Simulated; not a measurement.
# Monolayer SiS2, strain -3 %: surface electronic structure, part 2 of 3

Aim: the bands that angle-resolved photoemission would see on monolayer SiS2, strain -3 %, and the vacuum level.

DFT, PBEsol, plane-wave PAW, scalar-relativistic; PAW set soft_1.

So far, gap on the k-mesh (eV): step 2 (relaxation) 3.30.

**3. Bands by layer (continued)**

A(k,E), top over k along the path and E. Zero: valence-band maximum.

Ten even steps from '0' (0.03 eV⁻¹) to '9' (2.20 eV⁻¹), each cell a mean:
```
7766544333466666777776654444566666677
6666778898765543222223344444445567666
5555666666555567777765555676654333345
5544433333345543332334432111134566555
4445445444443334443333345677665444444
2222233333333444334445554322333222222
0000000111100001122211000000000000000
0000000000000000000000000000000000000
0000000000000000000000000000000000000
0000000000000000000000000000000000000
0000000000000000000000000000000000000
0011122332211011122233333333333332110
8877766666789999877776655555555556788
4445555555544443222223345666554444444
9988776655655567877777654333467999999
2222456777776665567777788998643222222
3333222111111233322221111111333433333
4443333222333222333333443333333333344
3333344444444333332333333333333333333
3333333333333322222222222222333333333
3333322221111000000000000000011233333
0000011111222222333333333333322100000
```
Columns: k along the path (Å⁻¹) from 0 to 1.92; rows upwards: E (eV) from -6.07 to 6.84.

A(k,E), middle over k along the path and E. Zero: valence-band maximum.

Values in eV⁻¹, 12 rows by 16 columns, each cell a mean:
```
0.87 0.90 0.92 1.02 1.00 0.98 0.84 0.82 0.83 0.82 0.79 0.79 0.84 0.80 0.82 0.85
1.13 1.12 1.15 1.12 1.14 1.04 1.01 1.15 1.18 1.22 1.22 1.19 1.12 1.06 1.09 1.12
0.90 0.84 0.72 0.59 0.60 0.74 0.72 0.63 0.63 0.69 0.97 1.09 1.09 1.04 0.95 0.92
0.11 0.22 0.33 0.39 0.39 0.37 0.47 0.48 0.45 0.40 0.17 0.08 0.09 0.09 0.08 0.09
0.02 0.02 0.03 0.03 0.03 0.03 0.03 0.03 0.03 0.03 0.02 0.02 0.02 0.02 0.02 0.02
0.02 0.03 0.03 0.03 0.03 0.03 0.03 0.03 0.03 0.03 0.03 0.03 0.03 0.03 0.03 0.02
0.34 0.36 0.38 0.39 0.39 0.39 0.38 0.36 0.36 0.36 0.35 0.35 0.34 0.32 0.32 0.33
0.67 0.64 0.57 0.53 0.53 0.53 0.50 0.50 0.50 0.48 0.46 0.46 0.50 0.57 0.65 0.67
0.42 0.49 0.61 0.67 0.67 0.66 0.68 0.67 0.65 0.64 0.63 0.63 0.60 0.50 0.42 0.40
0.68 0.56 0.41 0.36 0.38 0.44 0.51 0.61 0.66 0.68 0.71 0.72 0.73 0.70 0.69 0.70
0.52 0.58 0.67 0.71 0.70 0.68 0.65 0.58 0.54 0.55 0.53 0.51 0.52 0.55 0.56 0.51
0.44 0.43 0.43 0.44 0.42 0.36 0.22 0.21 0.22 0.22 0.23 0.24 0.27 0.34 0.40 0.43
```
Columns: k along the path (Å⁻¹) from 0 to 1.92; rows upwards: E (eV) from -6.07 to 6.84.

Peaks of A(k,E) at the labelled points: for each region the eleven nearest the zero at most, each over 6 % of that point's highest, and the highest may be left out; weight and spread sum the levels within three half widths or 0.3 eV, so near peaks share levels. Peaks of the spectral function, the first 40 of 132 rows:

```
point  weight on  E (eV)  A (1/eV)  weight near the peak  rms spread of levels (eV)
    X      total   -4.67     6.743                     2                          0
    X      total   -3.93     6.922                     2                          0
    X      total   -3.47      7.04                     2                          0
    X      total   -3.01     6.871                     2                          0
    X      total   -1.91     7.665                     4                      0.143
    X      total   -1.59     11.01                     4                       0.05
    X      total   -0.79     9.009                     4                      0.076
    X      total   -0.69     9.185                     4                      0.076
    X      total   -0.35     7.355                     2                          0
    X      total    3.87     6.719                     2                          0
    X      total    4.39     6.995                     2                          0
    X        top   -4.67     1.486                 0.434                          0
    X        top   -3.93     1.852                 0.538                          0
    X        top   -3.47     1.728                 0.486                          0
    X        top   -3.01     1.836                 0.536                          0
    X        top   -1.91     2.263                 1.201                      0.143
    X        top   -1.61     3.248                 1.179                       0.05
    X        top   -0.79     2.434                 1.078                      0.076
    X        top   -0.69     2.503                 1.078                      0.076
    X        top   -0.35     2.155                 0.592                          0
    X        top    3.87     1.775                  0.53                          0
    X        top    4.39     1.719                 0.487                          0
    X     middle   -4.67     1.366                 0.406                          0
    X     middle   -3.93     1.075                 0.306                          0
    X     middle   -3.47     1.203                 0.343                          0
    X     middle   -3.01     1.215                 0.356                          0
    X     middle   -1.93     1.311                 0.505                      0.127
    X     middle   -1.55     1.432                 0.478                      0.045
    X     middle   -0.81     1.018                 0.448                      0.076
    X     middle   -0.69      1.02                 0.448                      0.076
    X     middle   -0.37     0.688                   0.4                      0.154
    X     middle    3.87     1.965                 0.594                          0
    X     middle    4.39     1.606                 0.458                          0
    Γ      total   -3.63     4.639                     2                      0.076
    Γ      total   -2.45     5.001                     4                      0.114
    Γ      total   -2.21     9.565                     5                      0.177
    Γ      total   -1.91     5.663                     3                      0.169
    Γ      total   -1.77     5.488                     3                      0.151
    Γ      total   -1.57     4.623                     2                      0.107
    Γ      total   -0.97     6.442                     3                      0.098
```

The DOS has structure finer than the step of the table below, so its rows give means over 1 eV, whole bins alone (the curve runs from -16.1 to 6.36 eV). Peaks (eV: height): total -11.9: 16.0, -1.8: 14.7, -0.7: 13.8, 5.8: 12.6; S 3p -3.9: 5.83, -3.4: 5.95, -1.8: 12.7, -0.7: 12.9; S 3s -13.7: 2.93, -11.8: 11.9, -5.5: 1.77; Si 3p -11.9: 4.02, -4.5: 3.00, 5.1: 3.84, 5.7: 5.13; Si 3s -13.8: 1.85, -6.8: 1.92, 3.6: 1.39, 4.0: 2.29.

Table of DOS by E, zero at the valence-band maximum; means over each step; values in states/eV/cell:

```
E (eV)   total     S 3p    S 3s   Si 3p    Si 3s
   -15  0.0208  0.00120  0.0108  3.9e-4  0.00826
   -14    3.72    0.266    1.88   0.282     1.26
   -13    2.77    0.126    1.63   0.519    0.478
   -12    9.02    0.124    6.57    2.14    0.130
   -11   0.473  0.00564   0.374  0.0897   5.7e-4
   -10       0        0       0       0        0
    -9       0        0       0       0        0
    -8   0.775    0.328  0.0332  0.0333    0.371
    -7    2.91     1.24   0.371   0.182     1.09
    -6    3.14     1.40   0.819   0.231    0.639
    -5    3.20     1.69   0.518   0.735    0.200
    -4    7.44     4.53   0.452    2.23   0.0962
    -3    5.40     3.74   0.285    1.20   0.0665
    -2    10.6     8.90   0.474   0.995   0.0472
    -1    8.73     8.11   0.132   0.240   0.0324
     0    5.75     5.45  0.0406   0.105   0.0204
     1       0        0       0       0        0
     2       0        0       0       0        0
     3    1.22    0.332  0.0858   0.441    0.181
     4    8.06     2.80   0.395    1.86     1.75
     5    8.39     2.37   0.509    2.97    0.614
```

This run's widths, added to any smearing of the DOS itself: Gaussian 0.2 eV, Lorentzian 0.1 eV plus 0.05 an eV of depth. The intensity by binding energy, zero at the valence-band maximum; values in % of the maximum within 13 eV:

```
binding energy (eV)  21.2 eV  100 eV  1486.7 eV  5414.7 eV  9251.7 eV
                 -1     1.60    1.76       1.20      0.593      0.481
                  0     46.3    46.1       26.6       9.43       6.26
                  1     61.1    61.9       36.7       13.9       9.68
                  2     80.2    86.0       54.7       24.4       18.8
                  3     30.6    36.2       24.3       12.3       10.1
                  4     40.7    50.8       33.9       17.4       14.4
                  5     12.0    17.1       15.8       11.1       10.2
                  6     12.4    20.7       25.4       20.7       19.8
                  7     11.4    18.6       22.6       18.1       17.1
                  8     3.84    6.51       8.10       6.53       6.18
                  9    0.744    2.26       3.53       3.23       3.16
                 10    0.389    3.14       5.80       5.64       5.61
                 11        -    11.2       22.5       22.4       22.4
                 12        -    47.7       95.8       95.7       95.7
                 13        -    20.9       41.1       40.5       40.3
                 14        -    18.9       37.8       36.9       36.6
                 15        -    4.23       8.41       8.22       8.16
                 16        -    1.52       2.95       2.88       2.85
```

Maxima picked by a test of local sharpness, so broad peaks and shoulders can be missing; peaks within 0.45 eV of a curve's cut are left out. Valence peaks, by row:

```
photon energy (eV)  binding energy (eV)  height (% of the maximum within 13 eV)  main shell  its share (%)
              21.2                6.818                                    12.4        S 3p          89.82
              21.2                5.618                                   19.23        S 3p          93.48
              21.2                3.918                                   41.61        S 3p           93.7
              21.2                3.468                                   41.28        S 3p          94.38
              21.2                1.768                                   93.25        S 3p          98.78
              21.2                0.618                                     100        S 3p           99.6
               100                13.82                                   20.06        S 3s          62.67
               100                11.87                                   49.58        S 3s          81.07
               100                6.818                                   20.24        S 3p          53.82
               100                5.618                                   32.11        S 3p          54.65
               100                4.368                                   49.13        S 3p          70.67
               100                3.918                                   51.66        S 3p          73.66
               100                3.468                                   49.23        S 3p           77.3
               100                1.818                                   98.13        S 3p          91.32
               100                0.618                                     100        S 3p          97.25
              1487                13.82                                   39.93        S 3s          74.51
              1487                11.87                                     100        S 3s          95.08
              1487                6.818                                   24.64       Si 3s          39.85
              1487                5.618                                   39.53        S 3s          53.97
              1487                4.418                                   34.72        S 3p          55.48
              1487                3.918                                   34.19        S 3p          62.21
              1487                1.818                                   61.34        S 3p          81.69
              1487                0.668                                   58.12        S 3p          93.23
              5415                13.82                                      39        S 3s          78.31
              5415                11.87                                     100        S 3s          97.57
              5415                6.818                                   19.73       Si 3s             46
              5415                5.618                                   32.39        S 3s          67.61
              5415                4.418                                   19.43        S 3s           58.4
              5415                1.818                                   26.38        S 3p          61.05
              5415                0.668                                   21.02        S 3p          82.87
              9252                13.82                                   38.68        S 3s          79.31
              9252                11.87                                     100        S 3s          98.02
              9252                6.818                                   18.65       Si 3s          46.99
              9252                5.618                                   30.94        S 3s           71.1
              9252                4.418                                   16.64        S 3s          68.48
              9252                1.868                                   20.02        S 3p          48.16
              9252                0.718                                   14.24        S 3p          73.73
```

From the valence-band maximum. Table of planar mean, electrostatic potential by z:

```
z (Å)  planar mean, electrostatic potential (eV)
    0                                       6.42
    1                                       6.42
    2                                       6.42
    3                                       6.42
    4                                       6.41
    5                                       6.40
    6                                       6.08
    7                                     -0.752
    8                                      -6.46
    9                                      0.390
   10                                      -6.27
   11                                      -1.05
   12                                       6.06
   13                                       6.40
   14                                       6.41
   15                                       6.42
   16                                       6.42
   17                                       6.42
```

Shapes are the site's partial DOS without matrix elements, which overweights lines from ligand s bands. The intensity by emission energy less the core level's binding energy, zero at the valence-band maximum; read off at these points; 7 of 10 lines; values in % of the unpolarised maximum:

```
emission energy less the core level's binding energy (eV)  S K-beta  S K-beta, E along x  S K-beta, E along y  S K-beta, E along z  S L2,3  Si K-beta  Si K-beta, E along x
                                                    -16.0     0.538                0.542                0.461                0.610    2.86       2.92                  3.52
                                                    -15.0      1.03                 1.03                0.780                 1.30    9.06       6.36                  8.05
                                                    -14.0      2.14                 2.14                 1.54                 2.73    31.7       16.9                  22.3
                                                    -13.0      2.15                 2.29                 1.79                 2.37    46.5       36.5                  43.9
                                                    -12.0      1.92                 1.99                 1.73                 2.04    98.8       66.1                  71.3
                                                    -11.0      1.45                 1.50                 1.41                 1.44    33.6       29.3                  28.2
                                                    -10.0      1.58                 1.66                 1.70                 1.38    6.46       8.76                  8.85
                                                     -9.0      2.60                 2.76                 3.13                 1.93    3.00       5.28                  5.53
                                                     -8.0      6.85                 7.33                 9.38                 3.83    3.21       6.76                  7.48
                                                     -7.0      13.7                 15.4                 17.7                 8.05    8.44       12.3                  14.5
                                                     -6.0      19.1                 21.2                 18.0                 18.1    16.9       19.5                  22.2
                                                     -5.0      28.7                 29.5                 25.1                 31.4    13.1       50.1                  51.8
                                                     -4.0      49.0                 56.2                 46.8                 44.0    10.2       99.8                  93.4
                                                     -3.0      55.2                 65.5                 49.8                 50.5    7.52       71.3                  57.2
                                                     -2.0      89.9                 86.5                 73.5                  110    10.5       51.6                  43.1
                                                     -1.8      94.3                 87.4                 76.1                  119    9.67       45.7                  39.1
                                                     -1.5      95.3                 83.1                 79.9                  123    7.28       35.4                  31.6
                                                     -1.0      97.2                 75.4                  101                  116    3.94       22.2                  20.9
                                                     -0.7      99.8                 75.9                  115                  108    3.24       18.3                  17.7
                                                     -0.5      96.9                 75.0                  118                 98.1    2.81       16.1                  16.1
                                                      0.0      64.8                 54.1                 83.5                 56.7    1.40       9.81                  10.6
                                                      1.0      11.5                 9.95                 13.9                 10.7   0.285       2.85                  2.79
```

Cost of the run (SCF, states at listed k-points and DOS, PBEsol, SiS2, 12 atoms, k-mesh 4×6×1, cutoff 420 eV): 72 s of wall time on 4 threads of AMD EPYC (Zen 3), shared host.

(Part 2 of 3 ends here.)

[Logs are printed without paths, hosts, clocks, repeated set-up lines and the standing remarks that a program may print on its own settings, such as how far it seeks lower states.]

[Hosts, paths, dates, database ids (printed as entryN), source tags and the programs' standing remarks are cut or masked in the printed files.]

[Maps of the electrostatic potential energy from the program leave out the sawtooth potential of an applied field or a dipole correction, so their vacuum need not be flat; work functions include it.]
